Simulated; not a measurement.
# The GaP/InP superlattice along [001]: levels across the interface

Wanted: how the levels line up in the GaP/InP superlattice along [001]. Spin–orbit coupling is left out of the bands unless a step names it.

Method: DFT, LDA, plane-wave PAW, scalar-relativistic; PAW set soft_1.

Most raw output is cut from this account.

## Step 1: Starting point

The cell holds 16 atoms: 4 Ga, 8 P and 4 In. Cell: a = 4.072 Å, b = 4.072 Å, c = 22.171 Å, α = 90.0°, β = 90.0°, γ = 90.0°. It derives from GaP and InP. How the cell was made: superlattice; lower half GaP; upper half InP; 8 atomic planes a side; in-plane lattice 5.7584 Å as the cubic edge; in-plane lattice (Å): 5.7584. The structure's axis is c.

## Step 2: Relaxing the atoms

Atoms near a foreign or missing neighbour move off the ideal sites, so they are relaxed first.

File input.yaml:

```yaml
crystal:
  lattice:
    - [4.0717860111, 0.0, 0.0]
    - [0.0, 4.0717860111, 0.0]
    - [0.0, 0.0, 22.17145]
  atoms:
    - { symbol: Ga, position: [0.0, 0.0, 0.0] }
    - { symbol: P, position: [0.5, 0.0, 0.0576398646] }
    - { symbol: Ga, position: [0.5, 0.5, 0.1152797291] }
    - { symbol: P, position: [0.0, 0.5, 0.1729195937] }
    - { symbol: Ga, position: [0.0, 0.0, 0.2305594582] }
    - { symbol: P, position: [0.5, 0.0, 0.2881993228] }
    - { symbol: Ga, position: [0.5, 0.5, 0.3458391873] }
    - { symbol: P, position: [0.0, 0.5, 0.4034790519] }
    - { symbol: In, position: [0.0, 0.0, 0.4611189164] }
    - { symbol: P, position: [0.5, 0.0, 0.5284790519] }
    - { symbol: In, position: [0.5, 0.5, 0.5958391873] }
    - { symbol: P, position: [0.0, 0.5, 0.6631993228] }
    - { symbol: In, position: [0.0, 0.0, 0.7305594582] }
    - { symbol: P, position: [0.5, 0.0, 0.7979195937] }
    - { symbol: In, position: [0.5, 0.5, 0.8652797291] }
    - { symbol: P, position: [0.0, 0.5, 0.9326398646] }
kpoints:
  mp_grid: { grid: [6, 6, 2] }
scf:
  occupations: { method: fermi_dirac, width: 0.02 }
  n_extra_bands: 16
hamiltonian:
  xc: lda
  pseudopotentials: { kind: paw, paw: { folder: soft_1 }, xc_functional: pbe }
output:
  forces: true
relax:
  f_tol: 0.03
  max_steps: 40
  cell: { fix: [a, b, angles] }
```

The run is started by

```
$ dft run input.yaml --threads 4 --pin off --max-ram 11264MiB --backend cpu --events-out ev --progress --plain --runs-dir out
```

The job ended after 57 s (4 threads of Intel Xeon Platinum 8488C (Sapphire Rapids), shared host; peak memory 1.4 GiB; 3.7 min of CPU time).

Step by step:

| step | energy less that of the first step (eV) | largest force component (eV/Å) | pressure (GPa) | volume (Å³) |
| --- | --- | --- | --- | --- |
| 1 | 0.0000 | 1.4529 | -2.58 | 367.59 |
| 2 | -0.3210 | 0.2700 | -1.84 | 361.81 |
| 3 | -0.3350 | 0.0099 | -2.01 | 362.62 |
| 4* | -0.3344 | 0.0100 | -2.01 | 362.62 |

Relaxation steps marked * repeat the geometry before them on a plane-wave basis chosen anew for their cell, so energy and pressure can jump there.

The run keeps the 4 symmetry operations that it works with, so distortions that break them were not tested.

| cell as run | before | after | change |
| --- | --- | --- | --- |
| a (Å) | 4.072 | 4.072 | +0.0 % |
| b (Å) | 4.072 | 4.072 | +0.0 % |
| c (Å) | 22.171 | 21.872 | -1.4 % |
| volume (Å³/atom) | 22.97 | 22.66 | -1.4 % |

The atoms that moved most (Å, as changes of fractional coordinates times the final cell):

| atom | dx | dy | dz | length |
| --- | --- | --- | --- | --- |
| P16 | 0.000 | 0.000 | 0.121 | 0.121 |
| P8 | 0.000 | 0.000 | -0.120 | 0.120 |
| P14 | 0.000 | 0.000 | 0.112 | 0.112 |
| In15 | 0.000 | 0.000 | 0.112 | 0.112 |
| In13 | 0.000 | 0.000 | 0.111 | 0.111 |
| P6 | 0.000 | 0.000 | -0.111 | 0.111 |
| Ga7 | 0.000 | 0.000 | -0.110 | 0.110 |
| Ga5 | 0.000 | 0.000 | -0.109 | 0.109 |

This step gave:

```
free energy         : -42468.8798 eV
Fermi energy        : 7.288 eV
gap by band count   : 0.7064 eV
symmetry operations : 4
pressure            : -2.008 GPa
```

The relaxation ends with a largest force component of 0.0100 eV/Å.

## Step 3: Bands by layer

The main run: states along the in-plane path, weighed by the side they lie on, with the projected DOS and the planar potential.

File input.yaml:

```yaml
crystal:
  lattice:
    - [4.0717860111, 0.0, 0.0]
    - [0.0, 4.0717860111, 0.0]
    - [0.0, 0.0, 21.8718069061]
  atoms:
    - { symbol: Ga, position: [0.0, 0.0, -0.0047858674] }
    - { symbol: P, position: [0.5, 0.0, 0.0527783016] }
    - { symbol: Ga, position: [0.5, 0.5, 0.1103318709] }
    - { symbol: P, position: [0.0, 0.5, 0.1679619686] }
    - { symbol: Ga, position: [0.0, 0.0, 0.2255633699] }
    - { symbol: P, position: [0.5, 0.0, 0.283139473] }
    - { symbol: Ga, position: [0.5, 0.5, 0.3408088243] }
    - { symbol: P, position: [0.0, 0.5, 0.3979709203] }
    - { symbol: In, position: [0.0, 0.0, 0.4658233208] }
    - { symbol: P, position: [0.5, 0.0, 0.5332257117] }
    - { symbol: In, position: [0.5, 0.5, 0.6006826222] }
    - { symbol: P, position: [0.0, 0.5, 0.6681925677] }
    - { symbol: In, position: [0.0, 0.0, 0.7356362912] }
    - { symbol: P, position: [0.5, 0.0, 0.8030467417] }
    - { symbol: In, position: [0.5, 0.5, 0.8703958243] }
    - { symbol: P, position: [0.0, 0.5, 0.9381793908] }
kpoints:
  mp_grid: { grid: [6, 6, 2] }
scf:
  occupations: { method: fermi_dirac, width: 0.02 }
  n_extra_bands: 19
hamiltonian:
  xc: lda
  pseudopotentials: { kind: paw, paw: { folder: soft_1 }, xc_functional: pbe }
output:
  forces: true
  stress: true
  write_potential: true
  volumetric_format: []
  dos:
    projected: true
    de: 0.05
    e_range: [-30, 12]
    nscf_kmesh: { grid: [10, 10, 2] }
    method: { smearing: { sigma: 0.1, scheme: gaussian } }
  eigenstates:
    kpoints:
      - [0.5, 0.5, 0.0]
      - [0.46428571, 0.46428571, 0.0]
      - [0.42857143, 0.42857143, 0.0]
      - [0.39285714, 0.39285714, 0.0]
      - [0.35714286, 0.35714286, 0.0]
      - [0.32142857, 0.32142857, 0.0]
      # [... 26 more points ...]
      - [0.5, 0.4, 0.0]
      - [0.5, 0.45, 0.0]
    e_range: [-8.0, 6.0]
    unfold:
      supercell_matrix: [[1, 0, 0], [0, 1, 0], [0, 0, 1]]
      layers: { axis: 3, edges: [0.11292, 0.29056, 0.6032, 0.79056] }
```

Elapsed: 91 s, on 4 threads; peak memory 1.9 GiB; 6 min of CPU time.

This step gave:

| Quantity | Value |
| --- | --- |
| gap on the k-mesh | 0.7064 eV |
| zero of energy | valence-band maximum |
| share of occupied states in no projected shell | 0.0024 of the occupied states in the window |

A(k,E), total over k along the path and E. Zero: valence-band maximum.

Ten even steps from '_' (0.0 eV⁻¹) to '@' (14.9 eV⁻¹), each cell a mean:
```
____::::::----==++**::::::--------**++::____________..--::__::++--____
--==::::==++--++++==##============--..______________::::--==____..==--
++==::--==------==##====--------::......::::::::::::__--==----::..==++
::--====::......____==++--==--======----::::::::::======::==**##++::::
::::::......__________----::::::----------==::::::__::__________::::::
________________________::--::--::..........::::..::__________________
__________________________..::::______________________________________
__________________________..--..______________________________________
__________________::::==----..::--++----....__________________________
______________::====--..----====--::----====++****==::________________
__________..++==::..--==::..--::..::--++**++**--..::==**--____________
______::**##==::==::....--**==++------....::::==%%%%++==++##**..______
==##%%##--::::::..--==**==::----++::::::::::--::__..++----::++@@@@**==
@@%%++====::..::==++==----------::++====::::____::::::++****--::==##@@
==--==::::::::----++::::::------....--........____________::======--==
____..::::::------____::::______::..__......__________________....____
__________......__::..____________..::__....__..______________________
________........::________......______::____::__::::..::______________
....----::::::......::::::______::::::..::::..--------::----====::....
----..::--....::::....................::--::--::::::::--::::..__..----
..::----::::....____________________________....::::::....::--====::..
----..__________________________________________________________..----
```
Columns: k along the path (Å⁻¹) from 0 to 2.63; rows upwards: E (eV) from -7.36 to 3.96.

A(k,E), GaP middle over k along the path and E. Zero: valence-band maximum.

Ten even steps from '0' (0.01 eV⁻¹) to '9' (3.53 eV⁻¹), each cell a mean:
```
00121235442212222432000000121013200
23123435734334443210000000112300132
43222221284212121110000001034221134
12331000005422122311001113331235311
11100000000421112233452220200000111
00000000000043233221112222000000000
00000000000003430000000000000000000
00000000000001110000000000000000000
00000000022321012322000000000000000
00000002422023333122332222200000000
00000153102311211123434311133000000
00015631321024332221123699522551000
45562112122321124111233201621137654
56432111223235643544210011156311355
54210111264433231131100000000353335
00243334400210002101100000000001100
00000001011000000020110000000000000
00000011100001110001001011000000000
00000210011110001210110211110000000
00023111211110001113433222233310000
13543322100000000000012344332367631
54210000000000000000000000000000255
```
Columns: k along the path (Å⁻¹) from 0 to 2.63; rows upwards: E (eV) from -7.36 to 3.96.

A(k,E), InP middle over k along the path and E. Zero: valence-band maximum.

Ten even steps from '0' (0.0 eV⁻¹) to '9' (3.9 eV⁻¹), each cell a mean:
```
00111211362112332440000000031014200
23123323116422222300000000112200132
43222232331333232100221121022221134
12332101002234233333212122222355311
22111100000011211111011000000000222
00000000000001010000000000000000000
00000000000000000000000000000000000
00000000000001210000000000000000000
00000000001333123322110000000000000
00000001233022322121224564100000000
00000123202311111124544202552000000
00014531211024343331110132234441000
25642112134542234100002100113246752
96333223442100000222210012122532359
11221222120001110010100000000002101
00000010100110001101110000000000000
00000100011000000010110100000000000
00002101100000100001001022231000000
12342321111110001110232344334555321
44211001000000000000101100000000244
00000000000000000000000000000000000
00000000000000000000000000000000000
```
Columns: k along the path (Å⁻¹) from 0 to 2.63; rows upwards: E (eV) from -7.36 to 3.96.

Peaks of A(k,E) at the labelled points: for each region the eleven nearest the zero at most, each over 6 % of that point's highest, and the highest may be left out; weight and spread sum the levels within three half widths or 0.3 eV, so near peaks share levels. Peaks of the spectral function, the first 40 of 82 rows:

| point | weight on | E (eV) | A (1/eV) | weight near the peak | rms spread of levels (eV) |
| --- | --- | --- | --- | --- | --- |
| M | total | -3.45 | 16.22 | 4 | 0.044 |
| M | total | -3.39 | 16.56 | 4 | 0.044 |
| M | total | -2.95 | 41.14 | 8 | 0.026 |
| M | total | -2.49 | 21.54 | 4 | 0.023 |
| M | total | 1.55 | 12.52 | 2 | 0.001 |
| M | total | 1.99 | 13.02 | 2 | 0.001 |
| M | total | 2.69 | 21.44 | 4 | 0.026 |
| M | total | 3.03 | 19.3 | 5 | 0.124 |
| M | GaP middle | -3.45 | 5.5 | 1.373 | 0.044 |
| M | GaP middle | -3.39 | 5.462 | 1.373 | 0.044 |
| M | GaP middle | -2.93 | 4.702 | 0.879 | 0.026 |
| M | GaP middle | -2.47 | 4.598 | 0.841 | 0.022 |
| M | GaP middle | 1.57 | 1.737 | 0.276 | 0.001 |
| M | GaP middle | 1.99 | 2.103 | 0.323 | 0.001 |
| M | GaP middle | 2.71 | 4.048 | 0.852 | 0.107 |
| M | GaP middle | 3.05 | 3.29 | 0.661 | 0.03 |
| M | InP middle | -3.45 | 0.881 | 0.201 | 0.044 |
| M | InP middle | -3.39 | 0.99 | 0.201 | 0.044 |
| M | InP middle | -2.93 | 11.52 | 1.965 | 0.015 |
| M | InP middle | -2.49 | 3.373 | 0.599 | 0.023 |
| M | InP middle | 1.57 | 2.844 | 0.455 | 0.001 |
| M | InP middle | 1.99 | 2.598 | 0.399 | 0.001 |
| M | InP middle | 2.71 | 3.994 | 0.935 | 0.131 |
| M | InP middle | 3.01 | 4.124 | 0.963 | 0.114 |
| Γ | total | -1.87 | 14.61 | 6 | 0.091 |
| Γ | total | -1.69 | 20.72 | 6 | 0.091 |
| Γ | total | -0.85 | 14.2 | 4 | 0.069 |
| Γ | total | -0.73 | 14.37 | 4 | 0.069 |
| Γ | total | -0.13 | 13.49 | 3 | 0.06 |
| Γ | total | -0.01 | 8.253 | 3 | 0.06 |
| Γ | total | 0.73 | 13.43 | 3 | 0.066 |
| Γ | total | 0.85 | 8.06 | 3 | 0.066 |
| Γ | total | 1.31 | 8.635 | 2 | 0.04 |
| Γ | total | 1.37 | 8.672 | 2 | 0.04 |
| Γ | total | 1.89 | 10.54 | 2 | 0.026 |
| Γ | GaP middle | -1.87 | 2.681 | 0.993 | 0.096 |
| Γ | GaP middle | -1.67 | 3.23 | 0.993 | 0.096 |
| Γ | GaP middle | -0.85 | 3.662 | 0.775 | 0.062 |
| Γ | GaP middle | -0.73 | 1.837 | 0.775 | 0.062 |
| Γ | GaP middle | -0.11 | 1.522 | 0.389 | 0.063 |

The DOS has structure finer than the step of the table below, so its rows give means over 1 eV, whole bins alone (the curve runs from -16.7 to 3.77 eV). Peaks (eV: height): total -14.8: 161, -14.1: 116; P 3p -2.9: 7.13, -2.2: 9.08, -1.4: 9.01, -1.1: 7.23; P 3s -14.4: 1.60, -9.8: 6.26, 2.5: 1.64; Ga 4p -3.4: 1.80, -2.9: 1.82, -2.5: 1.83, -2.2: 1.85; In 5p -9.5: 1.56, -2.9: 1.71, -2.5: 1.94, 2.5: 2.43.

Table of DOS by E, zero at the valence-band maximum; means over each step; 7 of 9 lines; values in states/eV/cell:

| E (eV) | total | P 3p | P 3s | Ga 4p | In 5p | Ga 4s | In 5s |
| --- | --- | --- | --- | --- | --- | --- | --- |
| -16 | 0 | 0 | 0 | 0 | 0 | 0 | 0 |
| -15 | 41.7 | 0.105 | 0.260 | 0.0377 | 0.0214 | 0.00861 | 0.00435 |
| -14 | 38.3 | 0.262 | 0.295 | 0.0114 | 0.0591 | 0.00395 | 0.0137 |
| -13 | 7.4e-4 | 0 | 3.7e-4 | 2.4e-5 | 1.4e-5 | 2.9e-4 | 2.6e-5 |
| -12 | 1.19 | 0.0370 | 0.562 | 0.144 | 0.0423 | 0.300 | 0.0872 |
| -11 | 4.17 | 0.173 | 2.01 | 0.586 | 0.352 | 0.527 | 0.394 |
| -10 | 8.61 | 0.232 | 4.83 | 1.12 | 1.05 | 0.437 | 0.544 |
| -9 | 2.02 | 0.0196 | 1.26 | 0.127 | 0.424 | 0.0154 | 0.0512 |
| -8 | 0 | 0 | 0 | 0 | 0 | 0 | 0 |
| -7 | 1.44 | 0.639 | 0.0538 | 0.0684 | 0.0129 | 0.638 | 0.0131 |
| -6 | 7.83 | 3.51 | 0.444 | 0.424 | 0.308 | 1.50 | 1.56 |
| -5 | 3.70 | 1.68 | 0.454 | 0.164 | 0.201 | 0.361 | 0.778 |
| -4 | 4.26 | 2.34 | 0.296 | 0.787 | 0.319 | 0.191 | 0.273 |
| -3 | 10.2 | 6.26 | 0.291 | 1.61 | 1.46 | 0.221 | 0.256 |
| -2 | 12.1 | 8.24 | 0.191 | 1.54 | 1.63 | 0.132 | 0.172 |
| -1 | 7.60 | 5.76 | 0.0751 | 0.671 | 0.864 | 0.0462 | 0.0604 |
| 0 | 0.900 | 0.762 | 0.00426 | 0.0440 | 0.0661 | 0.00233 | 0.00204 |
| 1 | 0.926 | 0.189 | 0.147 | 0.233 | 0.0420 | 0.202 | 0.0466 |
| 2 | 7.77 | 1.72 | 1.20 | 1.23 | 1.18 | 0.953 | 0.796 |
| 3 | 10.1 | 2.72 | 1.15 | 1.38 | 1.51 | 0.850 | 1.25 |

Simulated valence spectra by photon energy, shown to 13 eV, since a deeper line would dwarf them at some energies; the 100 % can be that line's tail at the edge; this run's widths, added to any smearing of the DOS itself: Gaussian 0.15 eV, Lorentzian 0.05 eV. The intensity by binding energy, zero at the valence-band maximum; values in % of the maximum within 13 eV:

| binding energy (eV) | 21.2 eV | 100 eV | 150 eV | 1486.7 eV | 9251.7 eV |
| --- | --- | --- | --- | --- | --- |
| -1.0 | 0.299 | 0.415 | 0.429 | 0.192 | 0.100 |
| -0.5 | 0.514 | 0.662 | 0.674 | 0.269 | 0.139 |
| 0.0 | 4.53 | 5.54 | 5.47 | 1.49 | 0.538 |
| 0.5 | 25.8 | 29.9 | 29.5 | 8.22 | 3.29 |
| 1.0 | 64.0 | 70.0 | 69.3 | 20.7 | 9.94 |
| 1.5 | 89.1 | 93.7 | 93.0 | 30.1 | 17.0 |
| 2.0 | 94.5 | 94.8 | 94.7 | 31.5 | 18.7 |
| 2.5 | 94.8 | 94.7 | 94.8 | 35.4 | 26.1 |
| 3.0 | 73.5 | 71.3 | 71.8 | 28.6 | 22.4 |
| 3.5 | 65.8 | 64.3 | 64.9 | 27.6 | 23.2 |
| 4.0 | 24.1 | 27.8 | 28.2 | 14.4 | 15.4 |
| 4.5 | 12.4 | 20.3 | 20.5 | 13.7 | 19.9 |
| 5.0 | 15.9 | 25.8 | 26.2 | 17.9 | 28.0 |
| 5.5 | 28.1 | 44.4 | 45.1 | 31.6 | 56.2 |
| 6.0 | 33.1 | 52.6 | 53.9 | 38.2 | 69.6 |
| 6.5 | 28.2 | 45.0 | 46.2 | 33.1 | 53.2 |
| 7.0 | 4.21 | 8.13 | 8.37 | 6.21 | 10.3 |
| 7.5 | 0.407 | 1.10 | 1.18 | 0.909 | 0.842 |
| 8.0 | 0.296 | 1.03 | 1.11 | 0.918 | 0.675 |
| 8.5 | 0.347 | 1.32 | 1.40 | 1.27 | 0.913 |
| 9.0 | 1.68 | 5.00 | 4.92 | 5.64 | 4.71 |
| 9.5 | 26.4 | 71.1 | 69.9 | 81.5 | 75.3 |
| 10.0 | 30.1 | 82.4 | 84.5 | 91.5 | 94.1 |
| 10.5 | 20.7 | 56.8 | 59.6 | 62.5 | 69.6 |
| 11.0 | 12.2 | 35.1 | 36.9 | 39.3 | 46.4 |
| 11.5 | - | 22.2 | 23.5 | 25.1 | 30.5 |
| 12.0 | - | 12.7 | 13.4 | 14.3 | 15.7 |
| 12.5 | - | 5.62 | 5.71 | 6.08 | 2.24 |

Maxima picked by a test of local sharpness, so broad peaks and shoulders can be missing; peaks within 0.45 eV of a curve's cut are left out. Valence peaks, by row, the first 40 of 61 rows:

| photon energy (eV) | binding energy (eV) | height (% of the maximum within 13 eV) | main shell | its share (%) |
| --- | --- | --- | --- | --- |
| 21.2 | 9.854 | 33.16 | Ga 4p | 31.86 |
| 21.2 | 6.404 | 35.55 | P 3p | 77.42 |
| 21.2 | 5.754 | 45.77 | P 3p | 81.58 |
| 21.2 | 4.704 | 14.94 | P 3p | 77.49 |
| 21.2 | 4.404 | 12.91 | P 3p | 76.71 |
| 21.2 | 3.354 | 73.51 | P 3p | 65.35 |
| 21.2 | 2.904 | 79.66 | P 3p | 66.87 |
| 21.2 | 2.504 | 95.45 | P 3p | 69.34 |
| 21.2 | 2.204 | 100 | P 3p | 70.79 |
| 21.2 | 1.504 | 90.32 | P 3p | 75.36 |
| 21.2 | 1.104 | 70.69 | P 3p | 78.49 |
| 100 | 14.8 | 5867 | Ga 3d | 99.44 |
| 100 | 14.2 | 1649 | In 4d | 95.92 |
| 100 | 9.854 | 89.88 | P 3s | 77.86 |
| 100 | 6.404 | 55.96 | P 3p | 63.79 |
| 100 | 5.754 | 70.53 | P 3p | 68.67 |
| 100 | 4.704 | 24.79 | P 3p | 60.57 |
| 100 | 4.404 | 20.89 | P 3p | 61.47 |
| 100 | 3.354 | 72.34 | P 3p | 86.11 |
| 100 | 2.904 | 77.31 | P 3p | 89.36 |
| 100 | 2.504 | 95.28 | P 3p | 90.09 |
| 100 | 2.204 | 100 | P 3p | 91.81 |
| 100 | 1.504 | 95.02 | P 3p | 92.9 |
| 100 | 1.104 | 76.8 | P 3p | 93.69 |
| 150 | 14.8 | 9294 | Ga 3d | 99.89 |
| 150 | 9.854 | 91.58 | P 3s | 77.9 |
| 150 | 6.404 | 57.45 | P 3p | 61.08 |
| 150 | 5.754 | 71.95 | P 3p | 66.17 |
| 150 | 4.704 | 25.07 | P 3p | 58.89 |
| 150 | 4.404 | 21.06 | P 3p | 59.93 |
| 150 | 3.354 | 72.99 | P 3p | 83.9 |
| 150 | 2.904 | 77.75 | P 3p | 87.35 |
| 150 | 2.504 | 95.44 | P 3p | 88.42 |
| 150 | 2.204 | 100 | P 3p | 90.25 |
| 150 | 1.504 | 94.32 | P 3p | 92 |
| 150 | 1.104 | 76.01 | P 3p | 93.06 |
| 1487 | 14.8 | 1955 | Ga 3d | 96.88 |
| 1487 | 14.2 | 3661 | In 4d | 99.36 |
| 1487 | 9.854 | 100 | P 3s | 68.16 |
| 1487 | 6.404 | 41.01 | Ga 4s | 60.4 |

From the valence-band maximum. The planar mean, electrostatic potential by z:

| z (Å) | planar mean, electrostatic potential (eV) |
| --- | --- |
| 0.0 | 2.24 |
| 0.5 | -1.94 |
| 1.0 | -4.37 |
| 1.5 | -3.99 |
| 2.0 | 0.0227 |
| 2.5 | 2.26 |
| 3.0 | -1.75 |
| 3.5 | -4.34 |
| 4.0 | -4.03 |
| 4.5 | -0.160 |
| 5.0 | 2.28 |
| 5.5 | -1.56 |
| 6.0 | -4.31 |
| 6.5 | -4.08 |
| 7.0 | -0.351 |
| 7.5 | 2.31 |
| 8.0 | -1.37 |
| 8.5 | -4.17 |
| 9.0 | -3.68 |
| 9.5 | -2.73 |
| 10.0 | -4.41 |
| 10.5 | -4.10 |
| 11.0 | -2.63 |
| 11.5 | -3.91 |
| 12.0 | -3.43 |
| 12.5 | -2.88 |
| 13.0 | -4.50 |
| 13.5 | -3.91 |
| 14.0 | -2.60 |
| 14.5 | -3.97 |
| 15.0 | -3.26 |
| 15.5 | -3.03 |
| 16.0 | -4.56 |
| 16.5 | -3.75 |
| 17.0 | -2.75 |
| 17.5 | -4.05 |
| 18.0 | -3.11 |
| 18.5 | -3.25 |
| 19.0 | -4.60 |
| 19.5 | -3.55 |
| 20.0 | -2.87 |
| 20.5 | -4.26 |
| 21.0 | -3.40 |
| 21.5 | 1.27 |

(Part 1 of 2 ends here.)

[Logs are printed without paths, hosts, clocks, repeated set-up lines and the standing remarks that a program may print on its own settings, such as how far it seeks lower states.]

[Hosts, paths, dates, database ids (printed as entryN), source tags and the programs' standing remarks are cut or masked in the printed files.]

[Maps of the electrostatic potential energy from the program leave out the sawtooth potential of an applied field or a dipole correction, so their vacuum need not be flat; work functions include it.]
